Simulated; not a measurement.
# EuAgBi: parallel and opposed starts, part 2 of 2

A self-consistent run ends on one state, which hangs on the start. Several orders of EuAgBi are therefore started and their energies compared.

Plane-wave spin-polarised DFT; first run at LDA with U = 6 eV on Eu f; each input names its own settings.

So far, largest site moment (μB): step 2 (order 1, typed as ferro ++) 6.96; step 3 (run 2 (antiferro +−)) 6.97; step 4 (order 3, typed as antiferro q=(0,1/2,0) +−+−) 6.98.

### Step 6. Order 5, typed as antiferro q=(0,0,1/2) +−+−

Level of this step: LDA with U = 6 eV on Eu f; plane-wave spin-polarised DFT, collinear, default PAW files, self-consistent single point.

A self-consistent run from these starting moments shows which magnetic state they lead to.

The cell is doubled to 12 atoms to hold this order.

This run holds the same structure in another cell (b 9.754 → 4.877 Å, c 8.139 → 16.278 Å).

The input, input.yaml:

```yaml
crystal:
  lattice:
    - [4.877, 0.0, 0.0]
    - [-2.4385, 4.2236058943, 0.0]
    - [0.0, 0.0, 16.278]
  atoms:
    - { symbol: Eu, position: [0.0, 0.0, 0.0], spin: 7.0 }
    - { symbol: Eu, position: [0.0, 0.0, 0.5], spin: -7.0 }
    - { symbol: Eu, position: [0.0, 0.0, 0.25], spin: 7.0 }
    - { symbol: Eu, position: [0.0, 0.0, 0.75], spin: -7.0 }
    - { symbol: Ag, position: [0.3333333333, 0.6666666667, 0.375] }
    - { symbol: Ag, position: [0.3333333333, 0.6666666667, 0.875] }
    - { symbol: Ag, position: [0.6666666667, 0.3333333333, 0.125] }
    - { symbol: Ag, position: [0.6666666667, 0.3333333333, 0.625] }
    - { symbol: Bi, position: [0.3333333333, 0.6666666667, 0.125] }
    - { symbol: Bi, position: [0.3333333333, 0.6666666667, 0.625] }
    - { symbol: Bi, position: [0.6666666667, 0.3333333333, 0.375] }
    - { symbol: Bi, position: [0.6666666667, 0.3333333333, 0.875] }
magnetization:
  spin_polarized: true
kpoints:
  mp_grid: { grid: [10, 10, 3] }
hamiltonian:
  xc: lda
  hubbard:
    sites: [{ species: Eu, l: f, u_eff: 6.0 }]
    projectors: ortho-atomic
scf:
  occupations: { method: fermi_dirac, width: 0.05 }
  lower_state_search: "off"
checkpoint:
  write: ground.run
  compress: false
  write_wavefunctions: false
  write_every: 100000
```

Run with:

```console
$ dft run input.yaml --threads 4 --pin off --max-ram 8192MiB --backend cpu --events-out ev --progress --plain --runs-dir out
```

Numbers of over 12 decimals in the logs are rounded to 6 here.

The log of the run:

```text
[...]
Crystal: 12 atoms, lattice volume = 335.303 Å³
Basis set: ecut = 420 eV, 6553 PW (Γ)
Bands: 140, of which v1, the nominal top of the filled ones, is band 102 counted from 1 (101 counted from 0)
Symmetry: 12 space group operations
[...]
k-points: 28 of 300 (time reversal used)
[...]
Starting moments: Σ|m| = 28 μB on 4 of 12 sites
[...]
Free energy (F): -112444.729135 eV
[...]
Internal energy: -112444.716406 eV  (E = F + TS)
E sigma→0 (E₀):  -112444.722771 eV
Entropy (-TS):   -0.012729 eV (-1.061 meV/atom)
Fermi energy:    12.083649 eV
[...]
Occupation matrices written to <dir>
[key lines of the parts left out:]
SCF converged after 15 iterations
Magnetization: 0.0000 μB (102.0000 up, 102.0000 down)
```

Wall time 87 s (4 threads of Arm Neoverse V1, shared host); peak memory 2.5 GiB; 5.7 min of CPU time.

The run ends antiferromagnetic, with moments up to 6.97 μB, 0.124 meV an atom below the first run in free energy.

### Step 7. Start 6: antiferro q=(0,1/2,0) +−−+

The density is converged from the given moments; the state reached depends on that start.

This order needs a doubled cell of 12 atoms.

input.yaml, the sections that differ from step 6:

```yaml
crystal:
  lattice:
    - [4.877, 0.0, 0.0]
    - [-4.877, 8.4472117886, 0.0]
    - [0.0, 0.0, 8.139]
  atoms:
    - { symbol: Eu, position: [0.0, 0.0, 0.0], spin: 7.0 }
    - { symbol: Eu, position: [0.0, 0.5, 0.0], spin: -7.0 }
    - { symbol: Eu, position: [0.0, 0.0, 0.5], spin: -7.0 }
    - { symbol: Eu, position: [0.0, 0.5, 0.5], spin: 7.0 }
    - { symbol: Ag, position: [0.3333333333, 0.3333333334, 0.75] }
    - { symbol: Ag, position: [0.3333333333, 0.8333333333, 0.75] }
    - { symbol: Ag, position: [0.6666666667, 0.1666666666, 0.25] }
    - { symbol: Ag, position: [0.6666666667, 0.6666666666, 0.25] }
    - { symbol: Bi, position: [0.3333333333, 0.3333333334, 0.25] }
    - { symbol: Bi, position: [0.3333333333, 0.8333333333, 0.25] }
    - { symbol: Bi, position: [0.6666666667, 0.1666666666, 0.75] }
    - { symbol: Bi, position: [0.6666666667, 0.6666666666, 0.75] }
kpoints:
  mp_grid: { grid: [10, 5, 6] }
# magnetization, hamiltonian, scf, checkpoint: as in step 6
```

The log of the run:

```text
[...]
Crystal: 12 atoms, lattice volume = 335.303 Å³
Basis set: ecut = 420 eV, 6563 PW (Γ)
Bands: 140, of which v1, the nominal top of the filled ones, is band 102 counted from 1 (101 counted from 0)
Symmetry: 8 space group operations
[...]
k-points: 72 of 300
[...]
Starting moments: Σ|m| = 28 μB on 4 of 12 sites
[...]
Free energy (F): -112444.721888 eV
[...]
Internal energy: -112444.710147 eV  (E = F + TS)
E sigma→0 (E₀):  -112444.716017 eV
Entropy (-TS):   -0.011740 eV (-0.978 meV/atom)
Fermi energy:    12.100386 eV
[...]
Occupation matrices written to <dir>
[key lines of the parts left out:]
SCF converged after 15 iterations
Magnetization: 0.0000 μB (102.0000 up, 102.0000 down)
```

Wall time 1.9 min (4 threads); peak memory 4.9 GiB.

The run ends antiferromagnetic, with moments up to 6.97 μB, 0.480 meV an atom above the first run in free energy.

### Step 8. The states side by side

Lowest of the starts tried; no proof of the ground state. Ranking, by row:

```tsv
typed order	final state	order kept	energy over the lowest (meV an atom)	energy (meV a magnetic atom)	largest moment (μB)	net moment (μB a cell)	atoms
antiferro q=(0,1/2,0) +-+-	antiferromagnetic	yes	0	0	6.976	0	12
antiferro q=(0,0,1/2) +-+-	antiferromagnetic	yes	0.309	0.927	6.971	0	12
ferro ++	ferromagnetic	yes	0.433	1.298	6.963	14.03	6
antiferro +-	antiferromagnetic	yes	0.502	1.507	6.973	0	6
antiferro q=(0,1/2,0) +--+	antiferromagnetic	yes	0.913	2.739	6.969	0	12
```

### Step 9. What came out

| Property | Result |
| --- | --- |
| lowest state found | antiferromagnetic (typed antiferro q=(0,1/2,0) +−+−) |
| largest site moment in that state | 6.98 μB |
| net moment a cell in that state | 0 μB |
| next state | antiferromagnetic, 0.927 meV a magnetic atom higher |

In words: Of the runs that finished, the antiferromagnetic state from the start «antiferro q=(0,1/2,0) +−+−» lies lowest, with moments up to 6.98 μB, 0.93 meV a magnetic atom below the next, another antiferromagnetic state. The two lowest states lie so close that the mesh, the functional or spin–orbit coupling could swap them. The moments on Eu change by no more than 1 % between the orders, so they keep their size. Not in the ranking, since the run did not finish: «antiferro q=(0,1/2,1/2) +−+−».

Caveats: Only free energies at a smearing of 0.05 eV are compared; with states at the Fermi level the differences shift at zero width. Only 5 distinct collinear end states were compared; further patterns, canted and longer-period orders are not in the ranking. The cell is a database entry; whether it is the phase that this substance takes at low temperature was not checked, so the results belong to this structure alone. The program's own search for lower states was off in the run that this rests on. The 4f shell is half filled, so it carries no orbital moment to first order.

[Logs and program files are shortened in this print: banners, set-up blocks, solver, clock and traceback lines can be left out without a mark of their own.]

[Logs are printed without paths, hosts, clocks, repeated set-up lines and the standing remarks that a program may print on its own settings, such as how far it seeks lower states.]

[Hosts, paths, dates, database ids (printed as entryN), source tags and the programs' standing remarks are cut or masked in the printed files.]

[Where a cell is said to come from a database of computed structures, the database is the Materials Project.]
